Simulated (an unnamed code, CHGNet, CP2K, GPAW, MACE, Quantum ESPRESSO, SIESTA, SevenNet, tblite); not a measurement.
# P6_3/mmc (COD entry) Sr2MgAl3, size series (48 atoms) in GPAW

Aim: run P6_3/mmc (COD entry) Sr2MgAl3, size series (48 atoms) in GPAW and see how near its forces come to a plane-wave reference.

Method: the method is named at each step, in GPAW 26.7.0.

**1. Set-up**

The cell holds 48 atoms: 16 Sr, 8 Mg and 24 Al. Cell: a = 12.740 Å, b = 12.740 Å, c = 10.140 Å, α = 90.0°, β = 90.0°, γ = 120.0°. It derives from Sr2MgAl3 (P6_3/mmc (measured, COD)), repeated 2×2×1. P6_3/mmc (COD entry) Sr2MgAl3 (cell 6.37, 6.37, 10.14, 90, 90, 120), 2 x 2 x 1 conventional cells; every coordinate displaced by a Gaussian of 0.08 Å. Then every atom was moved at random, 0.05 Å r.m.s. a Cartesian component.

The yardstick, on the same geometry:

```
method                 : Kohn-Sham DFT, PBE, SSSP efficiency 1.3.0 pseudopotentials, plane waves (Quantum ESPRESSO 7.5); sssp-pbe-1.3.0-efficiency, cutoffs 45/360 Ry, Γ point
r.m.s. force component : 0.2045 eV/Å
longest force          : 0.6497 eV/Å
pressure               : -4.107 GPa
time                   : 2 min on 4 MPI ranks of Arm Neoverse V1, shared host
CPU time               : 8.2 min
```

**2. PBE, plane waves 550 eV**

Method: Kohn-Sham DFT, PBE, PAW, plane waves.

Contents of run.py:

```python
import numpy as np
from ase.io import read
from gpaw import GPAW, FermiDirac, PW
from ase.parallel import parprint as print

atoms = read("structure.xyz")
atoms.calc = GPAW(
    mode=PW(550),
    xc="PBE",
    kpts={"size": (1, 1, 1), "gamma": True},
    occupations=FermiDirac(0.05),
    maxiter=200,
    symmetry={"point_group": False},
    nbands=189,
    txt="gpaw.txt",
)
energy = atoms.get_potential_energy(force_consistent=True)
forces = atoms.get_forces()
print(f"energy {energy:.6f} eV")
print("forces (eV/A)")
for i, (a, f) in enumerate(zip(atoms, forces)):
    print(f"{i:4d} {a.symbol:2s} {f[0]:10.5f} {f[1]:10.5f} {f[2]:10.5f}")
stress = -atoms.get_stress(voigt=False) * 160.21766
print("stress (GPa, compression positive)")
for row in stress:
    print(" ".join(f"{x:10.4f}" for x in row))
print(f"Fermi level {atoms.calc.get_fermi_level():.4f} eV")
for k in range(len(atoms.calc.get_ibz_k_points())):
    for s in range(atoms.calc.get_number_of_spins()):
        e = atoms.calc.get_eigenvalues(kpt=k, spin=s)
        n = np.searchsorted(e, atoms.calc.get_fermi_level())
        print(f"k {k} spin {s} levels about the Fermi level:", np.round(e[max(n - 6, 0):n], 4).tolist(), "|", np.round(e[n:n + 6], 4).tolist())
```

Contents of structure.xyz:

```xyz
48
Lattice="12.73980 0.00000 0.00000 -6.36990 11.03299 0.00000 0.00000 0.00000 10.14000" Properties=species:S:1:pos:R:3 pbc="T T T"
Sr -0.02981 3.54115 0.56926
Sr 3.24381 1.85244 5.63520
Sr 3.23903 1.80908 9.46214
Sr 0.12995 3.68833 4.40999
Mg 6.31862 10.83892 10.10147
Mg 6.32805 11.02118 5.20567
Al 3.27521 3.60525 2.46615
Al 1.53725 0.78345 2.44121
Al 4.71309 0.91618 2.56816
Al -0.00363 1.80246 7.44093
Al 1.57623 4.41419 7.56414
Al -1.72936 4.70303 7.81429
Sr -3.14495 9.05036 0.54462
Sr 0.01134 7.47706 5.60215
Sr 0.05446 7.34411 9.68989
Sr -3.13501 9.20240 4.38748
Mg -3.05035 5.65077 10.12925
Mg -2.97379 5.48086 5.08714
Al 0.15906 9.12572 2.54311
Al -1.61292 6.34386 2.48491
Al 1.62184 6.41778 2.67250
Al -3.15813 7.43105 7.51283
Al -1.65293 10.05823 7.66858
Al -4.63850 10.04763 7.55653
Sr 6.46781 3.78178 0.55466
Sr 9.54670 1.82044 5.61026
Sr 9.56517 1.71872 9.57977
Sr 6.40226 3.56961 4.44264
Mg 6.42379 0.03133 10.04712
Mg 6.44124 0.06885 4.90857
Al 9.39376 3.61650 2.60456
Al 8.16812 0.67412 2.44759
Al 11.11044 0.93593 2.67442
Al 6.44398 1.77598 7.62204
Al 7.94167 4.52297 7.40727
Al 4.84654 4.48326 7.71715
Sr 3.23992 9.18199 0.53377
Sr 6.16842 7.43657 5.61350
Sr 6.48991 7.19616 9.50889
Sr 3.16336 9.22016 4.56959
Mg 3.14444 5.42183 10.08210
Mg 3.11437 5.49090 5.03735
Al 6.52673 9.20151 2.69258
Al 4.86386 6.32731 2.51989
Al 7.84816 6.51774 2.67321
Al 3.36515 7.35823 7.65306
Al 4.67576 10.10931 7.60216
Al 1.61630 10.09166 7.45706
```

Command:

```console
> OMP_NUM_THREADS=1 mpirun -np 2 gpaw python run.py > output.txt
```

What it wrote:

```text
energy -132.603751 eV
forces (eV/A)
   0 Sr    0.07436    0.05731    0.13165
   1 Sr   -0.06057   -0.13505    0.20897
   2 Sr   -0.07931   -0.13743    0.02935
   3 Sr   -0.31806   -0.08094   -0.10696
   4 Mg    0.19665    0.24270   -0.00552
   5 Mg    0.07075   -0.04606   -0.39003
   6 Al   -0.02871    0.17280   -0.04317
   7 Al   -0.00712    0.00198   -0.09441
   8 Al    0.03978   -0.02418   -0.17868
   9 Al    0.03588   -0.01470    0.30773
  10 Al    0.09041    0.21766   -0.02482
  11 Al    0.05868   -0.18501   -0.34418
  12 Sr   -0.04621    0.35352    0.34637
  13 Sr   -0.04804   -0.30384    0.48112
  14 Sr    0.05286   -0.07445   -0.49881
  15 Sr   -0.13618   -0.04295   -0.05925
  16 Mg   -0.31347   -0.36618    0.19946
  17 Mg   -0.35424    0.09159    0.00508
  18 Al   -0.12016    0.21525   -0.10137
  19 Al   -0.00962   -0.00389    0.15701
  20 Al    0.07827   -0.01508   -0.32429
  21 Al    0.05418   -0.27011   -0.05443
  22 Al    0.16894    0.06865   -0.14872
  23 Al   -0.12407    0.12517    0.12320
[...]
40 Mg    0.13807    0.08686    0.17237
  41 Mg    0.22594   -0.01743    0.22819
  42 Al   -0.16411    0.17445   -0.20648
  43 Al   -0.19678   -0.06250   -0.04464
  44 Al    0.24149   -0.14405   -0.20934
  45 Al   -0.32234   -0.14051   -0.08278
  46 Al    0.15307   -0.02810    0.17175
  47 Al   -0.06925    0.16036    0.20859
stress (GPa, compression positive)
   -6.1168    -0.0397    -0.0702
   -0.0397    -6.2095    -0.0505
   -0.0702    -0.0505     0.2344
Fermi level 4.6522 eV
k 0 spin 0 levels about the Fermi level: [4.052, 4.5428, 4.5925, 4.6154, 4.6204, 4.6452] | [4.6623, 4.8832, 4.9271, 4.9632, 4.9779, 5.0052]
```

gpaw.txt:

```text
Input parameters:
  mode=PW(ecut=550.0),
  kpts=MonkhorstPack(size=(1, 1, 1), gamma=True),
  maxiter=200,
  nbands=189,
  occupations=Occupations(name='fermi-dirac', width=0.05, fixmagmom=False),
  symmetry=Symmetry(point_group=False),
  xc=XC(name='PBE')
Diagonalizing LCAO Hamiltonian
Converting LCAO to pw mode
Unit cell  # Å
| periodic |         x |         y |         z |   lengths |     angles |
|----------|-----------|-----------|-----------|-----------|------------|
|      yes | 12.739800 |  0.000000 |  0.000000 | 12.739800 |  90.000000 |
|      yes | -6.369900 | 11.032990 |  0.000000 | 12.739800 |  90.000000 |
|      yes |  0.000000 |  0.000000 | 10.140000 | 10.140000 | 120.000001 |
Number of symmetries: 1
Symmetry operations  # r_c * U_cc + t_c -> r_c
|   | kind |            matrix            |
|---|------|------------------------------|
| 0 |  E   |  1, 0, 0,  0, 1, 0,  0, 0, 1 |
BZ-sampling:
  Number of BZ points: 1
  Number of IBZ points: 1
[... lines left out ...]
  Converge bands: occupied
[... lines left out ...]
  Fermi-Dirac:
[... lines left out ...]
  name: PBE with 2 nearest neighbor stencil
convergence criteria:
- Maximum [total energy] change in last 3 cyles: 0.0005 eV / valence electron
- Maximum integral of absolute [dens]ity change: 0.0001 electrons / valence electron
- Maximum integral of absolute [eigenst]ate change: 4e-08 eV^2 / valence electron
maximum number of iterations: 200
SCF iterations
|iter     |      energy | eigst |  dens |
|---------|-------------|-------|-------|
|iter:   1| -131.209205 | +0.57 |       |
|iter:   2| -133.011549 | -0.21 | -1.21 |
|iter:   3| -133.410909 | -0.83 | -1.27 |
|iter:   4| -133.664410 | -0.75 | -1.41 |
|iter:   5| -132.604324 | -1.19 | -1.50 |
|iter:   6| -132.651860 | -1.44 | -1.89 |
|iter:   7| -132.450475 | -1.93 | -1.91 |
|iter:   8| -132.475391 | -2.16 | -2.25 |
|iter:   9| -132.431514c| -2.50 | -2.25 |
|iter:  10| -132.425203c| -2.90 | -2.55 |
|iter:  11| -132.426782c| -3.34 | -2.75 |
[...]
|iter:  15| -132.421738c| -4.81 | -3.51 |
|iter:  16| -132.421376c| -5.08 | -3.56 |
|iter:  17| -132.421440c| -5.88 | -4.04c|
|iter:  18| -132.421382c| -6.31 | -4.28c|
|iter:  19| -132.421423c| -6.68 | -4.34c|
|iter:  20| -132.421414c| -7.54c| -4.75c|
Converged in 20 steps
Energy contributions relative to reference atoms: (reference = -1586027.637593)
Energy contributions:
  Kinetic:         -59.326078
  Coulomb:         103.858613
  Zero:             -3.107091
  External:          0.000000
  Xc:             -173.664521
  Entropy:          -0.364673
  Spinorbit:         0.000000
  ----------------------------
  Free energy:    -132.603751
  Extrapolated:   -132.421414
dipole moment: (6.962046, -8.554250, 52.201334)  # |e|*Ang
Fermi level: 4.652
Eigenvalues  # (at kpt = [0.000, 0.000, 0.000])
| band index |      eig [eV] | occ [0-2] |
|------------|---------------|-----------|
|          0 |       -71.530 |     2.000 |
|        ... |               |           |
|        149 |         3.923 |     2.000 |
|        150 |         3.932 |     2.000 |
[...]
|        ... |               |           |
[...]
Gap: 0.017 eV
Transition (v -> c):
  (s=0, k=0, n=156, [0.00, 0.00, 0.00]) -> (s=0, k=0, n=157, [0.00, 0.00, 0.00])
No difference between direct/indirect transitions
Stress tensor  # eV/Ang^3
|        x |        y |         z |
|----------|----------|-----------|
[...]
| 0.000248 | 0.038757 |  0.000315 |
| 0.000438 | 0.000315 | -0.001463 |
```

Banners, paths, timers and routine set-up lines are dropped from the logs unmarked, and long logs keep their key lines alone; longer cuts are marked.

Compared with the plane-wave run:

| Item | Value |
| --- | --- |
| r.m.s. force component | 0.207 eV/Å |
| r.m.s. difference of force components | 3.261 meV/Å |
| longest difference of force vectors | 9.583 meV/Å |
| force difference over r.m.s. force | 1.594 % |
| slope of forces against the reference's | 1.012 |
| correlation of force components | 0.9999 |
| pressure | -4.031 GPa |
| pressure difference | 0.0761 GPa |

Length of the force difference by element (eV/Å):

| element | atoms | mean | most |
| --- | --- | --- | --- |
| Al | 24 | 0.0063 | 0.0078 |
| Mg | 8 | 0.002 | 0.004 |
| Sr | 16 | 0.0052 | 0.0096 |

Local excerpt of 17 atoms (numbers count through the whole input) about Sr39, picked at random; x, y, z are measured from there.

| atom | x | y | z | distance (Å) | bonds | Fx | Fy | Fz (eV/Å) |
| --- | --- | --- | --- | --- | --- | --- | --- | --- |
| Sr39 | 0.00 | 0.00 | 0.00 | 0.00 | 16 | -0.24 | 0.34 | -0.23 |
| Mg17 | 3.20 | -1.55 | 0.62 | 3.61 | 12 | -0.31 | -0.37 | 0.20 |
| Sr25 | -0.02 | -3.41 | 1.19 | 3.61 | 16 | -0.02 | -0.38 | 0.35 |
| Al45 | 1.36 | -0.68 | 3.30 | 3.64 | 12 | 0.24 | -0.14 | -0.21 |
| Al46 | -3.12 | 0.16 | -1.86 | 3.64 | 12 | -0.32 | -0.14 | -0.08 |
| Al36 | -1.64 | -2.71 | -1.79 | 3.64 | 12 | -0.12 | 0.17 | -0.31 |
| Al44 | -1.63 | -0.87 | 3.15 | 3.65 | 12 | -0.20 | -0.06 | -0.04 |
| Al22 | 3.09 | 0.23 | -2.00 | 3.69 | 12 | 0.05 | -0.27 | -0.05 |
| Mg5 | -0.17 | 3.64 | 0.59 | 3.69 | 12 | 0.20 | 0.24 | -0.01 |
| Al35 | 1.45 | -2.67 | -2.10 | 3.70 | 12 | 0.22 | 0.15 | 0.19 |
| Sr13 | 3.10 | 1.85 | 1.18 | 3.80 | 16 | -0.05 | 0.35 | 0.35 |
| Al24 | 1.61 | 2.85 | -1.95 | 3.81 | 12 | -0.12 | 0.13 | 0.12 |
| Mg41 | -3.35 | -1.77 | 0.57 | 3.83 | 12 | 0.14 | 0.09 | 0.17 |
| Al43 | 0.04 | 2.01 | 3.32 | 3.88 | 12 | -0.16 | 0.17 | -0.21 |
| Sr38 | -0.32 | 0.24 | -3.90 | 3.92 | 16 | 0.47 | -0.26 | 0.38 |
| Al47 | -1.81 | 2.91 | -1.91 | 3.93 | 12 | 0.15 | -0.03 | 0.17 |
| Sr37 | -3.25 | 1.99 | 1.16 | 3.98 | 16 | 0.04 | -0.22 | 0.37 |

Atoms are counted from 1 here, from 0 in the log.

Forces lie 1.6 % from the reference's.

Further runs of this program without a result: GPAW PBE, LCAO dzp, h 0.2 Å (cut off at its time limit); GPAW PBE, LCAO sz(dzp), h 0.2 Å (cut off at its time limit); GPAW PBE, LCAO dzp, h 0.16 Å (cut off at its time limit); GPAW PBE, LCAO dzp, h 0.2 Å, other mixer settings (cut off at its time limit).

**3. Results**

```yaml
force_difference_from_the_reference: GPAW PBE, plane waves 550 eV, 1.6 %
```

**Reading.** PBE on plane waves or a grid with other potentials, cutoffs or grids differs from the reference by 1.6 % (GPAW PBE, plane waves 550 eV) of the r.m.s. force; this holds the reference's own error, so differences of a few per cent don't tell which side is nearer the exact PBE result. The potentials hold different valence shells: 248 electrons in the reference, 312 in GPAW; this bears on differences. The reference's pressure holds the uncorrected Pulay stress of its 45 Ry basis, so small pressure differences, and their order, may be the reference's own error. The reference's stress is far from hydrostatic: its diagonal is -6.2, -6.3, 0.1 GPa, compression counted positive. The reference's pressure of -4.1 GPa says that the cell would shrink at this level of theory. The electronic-structure runs sample only Γ, in a cell whose shortest periodic width is 10 Å, which is coarse for a cell with partly filled levels.

[Also dropped from logs without a mark: logging warnings of Python, and SIESTA's first energy breakdown and zero terms.]

[Logs are printed without paths, hosts, clocks, repeated set-up lines and the standing remarks that a program may print on its own settings, such as how far it seeks lower states.]

[Hosts, paths, dates, database ids (printed as entryN), source tags and the programs' standing remarks are cut or masked in the printed files.]
